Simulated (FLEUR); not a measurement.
# Fixed-spin-moment curve of NaMoO2 with FLEUR

Wanted: E(M) for NaMoO2, with its minima.

Main program and level: FLEUR MaX-R8.1; PBE; all-electron FLAPW, Dirac cores, scalar-relativistic bands.

## 1. The structure

It takes space group R-3m (No. 166, trigonal). The conventional cell has a = 3.234 Å, b = 3.234 Å, c = 15.658 Å, α = 90.00°, β = 90.00°, γ = 120.00°. Nearest to Na lie 6 O at 2.42 Å. Nearest to Mo lie 6 O at 2.15 Å. O has 3 Mo at 2.15 Å and 3 Na at 2.42 Å nearest. Farther neighbours and most contacts between anions are not listed.

The cell comes from a database of computed structures and need not be the stable phase.

## 2. The free run

The free run tells which range of moments is worth scanning.

inpgen writes inp.xml from crystal.txt; cutoffs, mixing, functional, smearing and local orbitals are then set in the file. The k list default-1 (kpts.xml, not shown) is a Γ-centred 8×8×8 mesh; where the ranks do not divide the number of points, some are split in two of half the weight.

Input file inp.xml:

```
<?xml version="1.0" encoding="UTF-8" standalone="no"?>
<fleurInput fleurInputVersion="0.39">
   <comment>
      NaMoO2
   </comment>
   <calculationSetup>
      <cutoffs Kmax="4.2" Gmax="12.6" GmaxXC="12.6" numbands="0"/>
      <scfLoop itmax="130" minDistance="0.00002" maxIterBroyd="15" imix="Anderson" alpha="0.05" precondParam="0.0" spinf="2.0" sdNocoIR="T"/>
      <coreElectrons ctail="T" frcor="F" kcrel="0" coretail_lmax="0"/>
      <xcFunctional name="pbe" relativisticCorrections="F"/>
      <magnetism jspins="2"/>
      <soc l_soc="F" theta="0.0" phi="0.0" spav="F"/>
      <expertModes spex="0" secvar="F"/>
      <geometryOptimization l_f="F" forcealpha="1.0" forcemix="BFGS" epsdisp="0.00001" epsforce="0.00001"/>
      <ldaU l_linMix="F" mixParam="0.05" spinf="1.0"/>
   </calculationSetup>
   <cell>
      <bzIntegration valenceElectrons="35.0" mode="hist" fermiSmearingEnergy="0.00110248">
         <kPointListSelection listName="default-1"/>
         <xi:include xmlns:xi="http://www.w3.org/2001/XInclude" href="kpts.xml"> </xi:include>
      </bzIntegration>
      <xi:include xmlns:xi="http://www.w3.org/2001/XInclude" href="sym.xml"> </xi:include>
      <bulkLattice scale="1.0">
         <bravaisMatrix>
            <row-1>    3.0552627072300593     1.7639567465205421     9.8630793282319598</row-1>
            <row-2>   -3.0552627072300593     1.7639567465205421     9.8630793282319598</row-2>
            <row-3>    0.0000000000000000    -3.5279134928710087     9.8630793282508584</row-3>
         </bravaisMatrix>
      </bulkLattice>
   </cell>
   <atomSpecies>
      <species name="Sodium (Na)" element="Na" atomicNumber="11">
         <mtSphere radius="2.8" gridPoints="925" logIncrement="0.012"/>
         <atomicCutoffs lmax="10" lnonsphr="8"/>
         <electronConfig flipSpins="F">
            <coreConfig>(1s1/2)</coreConfig>
            <valenceConfig>(2s1/2) (2p1/2) (2p3/2) (3s1/2)</valenceConfig>
            <stateOccupation state="(3s1/2)" spinUp="0.500000" spinDown="0.500000"/>
         </electronConfig>
         <energyParameters s="3" p="3" d="3" f="4"/>
         <lo type="SCLO" l="0" n="2" eDeriv="0"/>
         <lo type="SCLO" l="1" n="2" eDeriv="0"/>
      </species>
      <species name="Molybdenum2.000" element="Mo" atomicNumber="42">
         <mtSphere radius="2.53" gridPoints="837" logIncrement="0.015"/>
         <atomicCutoffs lmax="10" lnonsphr="8"/>
         <electronConfig flipSpins="F">
            <coreConfig>(1s1/2) (2s1/2) (2p1/2) (2p3/2) (3s1/2) (3p1/2) (3p3/2) (3d3/2) (3d5/2)</coreConfig>
            <valenceConfig>(4s1/2) (4p1/2) (4p3/2) (5s1/2) (4d3/2) (4d5/2)</valenceConfig>
            <stateOccupation state="(5s1/2)" spinUp="0.5" spinDown="0.5"/>
            <stateOccupation state="(4d3/2)" spinUp="1.0" spinDown="1.0"/>
            <stateOccupation state="(4d5/2)" spinUp="2.5" spinDown="0.5"/>
         </electronConfig>
         <energyParameters s="5" p="5" d="4" f="4"/>
         <lo type="SCLO" l="0" n="4" eDeriv="0"/>
         <lo type="SCLO" l="1" n="4" eDeriv="0"/>
      </species>
      <species name="Oxygen (O)" element="O" atomicNumber="8">
         <mtSphere radius="1.43" gridPoints="473" logIncrement="0.022"/>
         <atomicCutoffs lmax="6" lnonsphr="4"/>
         <electronConfig flipSpins="F">
            <coreConfig>(1s1/2)</coreConfig>
            <valenceConfig>(2s1/2) (2p1/2) (2p3/2)</valenceConfig>
            <stateOccupation state="(2p1/2)" spinUp="0.666667" spinDown="0.666667"/>
            <stateOccupation state="(2p3/2)" spinUp="1.333333" spinDown="1.333333"/>
         </electronConfig>
         <energyParameters s="2" p="2" d="3" f="4"/>
      </species>
   </atomSpecies>
   <atomGroups>
      <atomGroup species="Sodium (Na)">
         <relPos label="                   1">1.000/2.000 1.000/2.000 1.000/2.000</relPos>
         <force calculate="T" relaxXYZ="TTT"/>
      </atomGroup>
      <atomGroup species="Molybdenum2.000">
         <relPos label="                   2">.0000000000 .0000000000 .0000000000</relPos>
         <force calculate="T" relaxXYZ="TTT"/>
      </atomGroup>
      <atomGroup species="Oxygen (O)">
         <relPos label="                   3">.2651039500 .2651039500 .2651039500</relPos>
         <relPos label="                   4">-.2651039500 -.2651039500 -.2651039500</relPos>
         <force calculate="T" relaxXYZ="TTT"/>
      </atomGroup>
   </atomGroups>
   <output dos="F" band="F" slice="F">
      <bandDOS minEnergy="-.5*Htr" maxEnergy="0.5*Htr" sigma="0.015" storeEVData="T"/>
      <plotting iplot="0" polar="F">
         <plot TwoD="T" vec1="  1.0  0.0  0.0" vec2="  0.0  1.0  0.0" vec3="  0.0  0.0  1.0" zero="  0.0  0.0  0.0" file="plot"/>
      </plotting>
      <moessbauerParams electricFieldGradient="F" isomerShift="F" coreHyperfine="F" valenceHyperfine="F"/>
   </output>
</fleurInput>
```

Input file crystal.txt:

```
NaMoO2
&input film=F cartesian=F /
1.61677539801  0.93344571129  5.21931680990
-1.61677539801  0.93344571129  5.21931680990
0.00000000000  -1.86689142249  5.21931680991
1.8897261246
1.0 1.0 1.0

4
11 0.50000000000  0.50000000000  0.50000000000
42 0.00000000000  0.00000000000  0.00000000000 : 2.000
8 0.26510395000  0.26510395000  0.26510395000
8 0.73489605000  0.73489605000  0.73489605000

&kpt div1=8 div2=8 div3=8 gamma=T /
```

Launch:

```
$ OMP_NUM_THREADS=1 inpgen -f crystal.txt > inpgen.log  # inp.xml is then edited as shown
$ OMP_NUM_THREADS=1 mpirun -n 4 fleur_MPI > fleur.log
```

Log:

```text
Welcome to FLEUR        (www.flapw.de)
      MaX-Release 8.1          (www.max-centre.eu)

 ========== k-point set info ==========
 Selected k-point list: default-1
 k-point list type: mesh
 0 x 0 x 0
 Number of k points: 68

 ------------Calculation Setup---------------------------
 Number of MPI-tasks      :            4
 Number of PE/node        :            4
 Number of OMP-threads    :            1
 k-points in parallel     :            4
 pe's per k-point         :            1
 No of k-point loops      :           17
 Eigenvalue solver        :       lapack
 Number of basis functions:          434
 Approximate size of matrices (H+S) per k-point:         0.003 GB
 --------------------------------------------------------
 Iteration:     1   Distance:      28.44707424 me/bohr^3
 Iteration:     2   Distance:      23.71697766 me/bohr^3
 Iteration:     3   Distance:       9.87104762 me/bohr^3
 Iteration:     4   Distance:       8.82774032 me/bohr^3
 Iteration:     5   Distance:       4.51904210 me/bohr^3
 Iteration:     6   Distance:       4.33478891 me/bohr^3
 Iteration:     7   Distance:       4.48595795 me/bohr^3
 Iteration:     8   Distance:       4.49844701 me/bohr^3
 Iteration:     9   Distance:       4.27151906 me/bohr^3
 Iteration:    10   Distance:       3.77907416 me/bohr^3
[... 13 iterations left out ...]
 Iteration:    24   Distance:       0.00680973 me/bohr^3
 Iteration:    25   Distance:       0.00202875 me/bohr^3
 Iteration:    26   Distance:       0.01279912 me/bohr^3
 Iteration:    27   Distance:       0.00126880 me/bohr^3
 Iteration:    28   Distance:       0.00126289 me/bohr^3
 Iteration:    29   Distance:       0.00016519 me/bohr^3
 Iteration:    30   Distance:       0.00015672 me/bohr^3
 Iteration:    31   Distance:       0.00007492 me/bohr^3
 Iteration:    32   Distance:       0.00002123 me/bohr^3
 Iteration:    33   Distance:       0.00000549 me/bohr^3

 ********************************************************************
 Run finished successfully
 Stop message:
   all done
 ********************************************************************

--- out.xml (last complete iteration) ---
<iteration numberForCurrentRun="   33" overallNumber="   33">
         [... left out ...]
         <bandgap value="0.1778281588" units="eV"/>
         <sumValenceSingleParticleEnergies value="-13.3944852545" units="Htr"/>
         <FermiEnergy value="0.3905393633" units="Htr"/>
         <valenceDensity>
            <mtCharges spin="1">
               <mtCharge atomType="1" total="4.3523263" s="1.0811196" p="3.1176851" d="0.0954090" f="0.0381375"/>
               <mtCharge atomType="2" total="7.3746282" s="1.1343601" p="3.1299585" d="3.0073698" f="0.0771604"/>
               <mtCharge atomType="3" total="2.3482824" s="0.7118367" p="1.6301771" d="0.0054367" f="0.0007136"/>
            </mtCharges>
            <mtCharges spin="2">
               <mtCharge atomType="1" total="4.3302838" s="1.0836273" p="3.1181693" d="0.0833557" f="0.0293389"/>
               <mtCharge atomType="2" total="4.9528818" s="1.1027358" p="3.1163226" d="0.6412928" f="0.0673407"/>
               <mtCharge atomType="3" total="2.2521785" s="0.7094414" p="1.5409118" d="0.0016014" f="0.0001811"/>
            </mtCharges>
            <spinDependentCharge spin="1" total="18.9985106" interstitial="2.5749912" mtSpheres="16.4235194"/>
            <spinDependentCharge spin="2" total="16.0014894" interstitial="2.2139669" mtSpheres="13.7875225"/>
            <totalCharge value="34.9999999999"/>
         </valenceDensity>
         [... left out ...]
         <allElectronCharges>
            <spinDependentCharge spin="1" total="35.9985106" interstitial="2.5749919" mtSpheres="33.4235187"/>
            <spinDependentCharge spin="2" total="33.0014894" interstitial="2.2139675" mtSpheres="30.7875218"/>
            <totalCharge value="68.9999999949"/>
         </allElectronCharges>
         <magneticMomentsInMTSpheres units="muBohr">
            <globalMagMoment atomType="1" vec="0.00000   0.00000   0.02204"/>
            <localMagMoment atomType="1" vec="0.00000   0.00000   0.02204"/>
            <globalMagMoment atomType="2" vec="0.00000   0.00000   2.42175"/>
            <localMagMoment atomType="2" vec="0.00000   0.00000   2.42175"/>
            <globalMagMoment atomType="3" vec="0.00000   0.00000   0.09610"/>
            <localMagMoment atomType="3" vec="0.00000   0.00000   0.09610"/>
         </magneticMomentsInMTSpheres>
         <moessbauerParams unitsHFF="kG" unitsIS="e/bohr^3" unitsEFG="Htr/bohr^2">
         </moessbauerParams>
         <totalEnergy value="    -4362.5814652745" units="Htr">
            <sumOfEigenvalues value="    -2561.2334430839">
               <coreElectrons value="-2547.8389578294"/>
               <valenceElectrons value="-13.3944852545"/>
            </sumOfEigenvalues>
            <densityCoulombPotentialIntegral value="-6870.5654301883"/>
            <densityEffectivePotentialIntegral value="-7072.7194302815"/>
            <chargeDenXCDenIntegral value="-155.4674293315"/>
            <FockExchangeEnergyValence value="0.0000000000"/>
            <FockExchangeEnergyCore value="0.0000000000"/>
            <atomTypeDependentContributions atomType="1">
               <electronNucleiInteractionDifferentMTs value="195.3613878071"/>
               <MadelungTerm value="-2.9278343825"/>
            </atomTypeDependentContributions>
            <atomTypeDependentContributions atomType="2">
               <electronNucleiInteractionDifferentMTs value="4881.9404681052"/>
               <MadelungTerm value="-20.0643233503"/>
            </atomTypeDependentContributions>
            <atomTypeDependentContributions atomType="3">
               <electronNucleiInteractionDifferentMTs value="173.2362025537"/>
               <MadelungTerm value="-9.7870918478"/>
            </atomTypeDependentContributions>
            <tkbTimesEntropy value="0.0000166513"/>
            <freeEnergy value="-4362.5814819258"/>
            <extrapolationTo0K value="-4362.5814736002"/>
         </totalEnergy>
         <densityConvergence units="me/bohr^3">
            <chargeDensity spin="1" distance="0.0000037983"/>
            <chargeDensity spin="2" distance="0.0000038095"/>
            <overallChargeDensity distance="0.0000052710"/>
            <spinDensity distance="0.0000054859"/>
         </densityConvergence>
      </iteration>
```

Run time: 1.9 min. Hardware: 4 MPI ranks of Arm Neoverse V1, shared host; peak memory 0.32 GiB.

Spin moment in the muffin-tin sphere by atom:

```csv
atom,spin moment in the muffin-tin sphere (μB)
Na1,0.02
Mo2,2.42
O3,0.10
O4,0.10
```

Numbers from this step:

```
free energy                                                       : -118711.8897 eV
program's band gap on this mesh (in a metal only a level spacing) : 0.1778 eV
magnetization                                                     : 2.997 μB
final state                                                       : ferromagnetic
```

After 33 cycles the largest moment stands at 2.42 μB.

## 3. No spin polarisation

Changes to inp.xml since step 2:

```diff
@@ -10,3 +10,3 @@
       <xcFunctional name="pbe" relativisticCorrections="F"/>
-      <magnetism jspins="2"/>
+      <magnetism jspins="1"/>
       <soc l_soc="F" theta="0.0" phi="0.0" spav="F"/>
@@ -43,3 +43,3 @@
       </species>
-      <species name="Molybdenum2.000" element="Mo" atomicNumber="42">
+      <species name="Molybdenum (Mo)" element="Mo" atomicNumber="42">
          <mtSphere radius="2.53" gridPoints="837" logIncrement="0.015"/>
@@ -49,5 +49,5 @@
             <valenceConfig>(4s1/2) (4p1/2) (4p3/2) (5s1/2) (4d3/2) (4d5/2)</valenceConfig>
-            <stateOccupation state="(5s1/2)" spinUp="0.5" spinDown="0.5"/>
-            <stateOccupation state="(4d3/2)" spinUp="1.0" spinDown="1.0"/>
-            <stateOccupation state="(4d5/2)" spinUp="2.5" spinDown="0.5"/>
+            <stateOccupation state="(5s1/2)" spinUp="0.500000" spinDown="0.500000"/>
+            <stateOccupation state="(4d3/2)" spinUp="1.000000" spinDown="1.000000"/>
+            <stateOccupation state="(4d5/2)" spinUp="1.500000" spinDown="1.500000"/>
          </electronConfig>
@@ -74,3 +74,3 @@
       </atomGroup>
-      <atomGroup species="Molybdenum2.000">
+      <atomGroup species="Molybdenum (Mo)">
          <relPos label="                   2">.0000000000 .0000000000 .0000000000</relPos>
```

Changes to crystal.txt since step 2:

```diff
@@ -10,3 +10,3 @@
 11 0.50000000000  0.50000000000  0.50000000000
-42 0.00000000000  0.00000000000  0.00000000000 : 2.000
+42 0.00000000000  0.00000000000  0.00000000000
 8 0.26510395000  0.26510395000  0.26510395000
```

Log:

```text
[banner, memory and clock lines left out]
Welcome to FLEUR        (www.flapw.de)
      MaX-Release 8.1          (www.max-centre.eu)

 ========== k-point set info ==========
 Selected k-point list: default-1
 k-point list type: mesh
 0 x 0 x 0
 Number of k points: 68

 [... set-up left out ...]
 Iteration:     1   Distance:      28.29987863 me/bohr^3
 Iteration:     2   Distance:      23.50634601 me/bohr^3
 Iteration:     3   Distance:       9.44680514 me/bohr^3
 Iteration:     4   Distance:      14.31311666 me/bohr^3
 Iteration:     5   Distance:       2.28978170 me/bohr^3
 Iteration:     6   Distance:       3.00964652 me/bohr^3
 Iteration:     7   Distance:       1.91895959 me/bohr^3
 Iteration:     8   Distance:       1.46478921 me/bohr^3
[... lines left out ...]
 Iteration:    16   Distance:       0.00180336 me/bohr^3
 Iteration:    17   Distance:       0.00067682 me/bohr^3
 Iteration:    18   Distance:       0.00018827 me/bohr^3
 Iteration:    19   Distance:       0.00003694 me/bohr^3
 Iteration:    20   Distance:       0.00002504 me/bohr^3
 Iteration:    21   Distance:       0.00000946 me/bohr^3

 ********************************************************************
 Run finished successfully
 Stop message:
   all done
 ********************************************************************

--- out.xml (last complete iteration) ---
<iteration numberForCurrentRun="   21" overallNumber="   21">
         [... left out ...]
         <bandgap value="0.0049940439" units="eV"/>
         <sumValenceSingleParticleEnergies value="-13.6407074392" units="Htr"/>
         <FermiEnergy value="0.3930349805" units="Htr"/>
         [... left out ...]
         <totalEnergy value="    -4362.5767636141" units="Htr">
            <sumOfEigenvalues value="    -2562.2124320345">
               <coreElectrons value="-2548.5717245952"/>
               <valenceElectrons value="-13.6407074392"/>
            </sumOfEigenvalues>
         [... left out ...]
            <freeEnergy value="-4362.5770881537"/>
            <extrapolationTo0K value="-4362.5769258839"/>
         </totalEnergy>
         <densityConvergence units="me/bohr^3">
            <chargeDensity spin="1" distance="0.0000094647"/>
         </densityConvergence>
      </iteration>
```

Elapsed: 43 s, on 4 MPI ranks; peak memory 0.24 GiB; 2.9 min of CPU time.

Read from the output:

```
free energy                                                       : -118711.7702 eV
program's band gap on this mesh (in a metal only a level spacing) : 0.004994 eV
final state                                                       : non-magnetic (no spin polarisation)
```

Its energy lies +119.6 meV a cell from the free run's.

(Continued in part 2 of 2.)

[Logs and program files are shortened in this print: banners, set-up blocks, solver, clock and traceback lines can be left out without a mark of their own.]

[Logs are printed without paths, hosts, clocks, repeated set-up lines and the standing remarks that a program may print on its own settings, such as how far it seeks lower states.]

[Hosts, paths, dates, database ids (printed as entryN), source tags and the programs' standing remarks are cut or masked in the printed files.]

[Where a cell is said to come from a database of computed structures, the database is the Materials Project.]
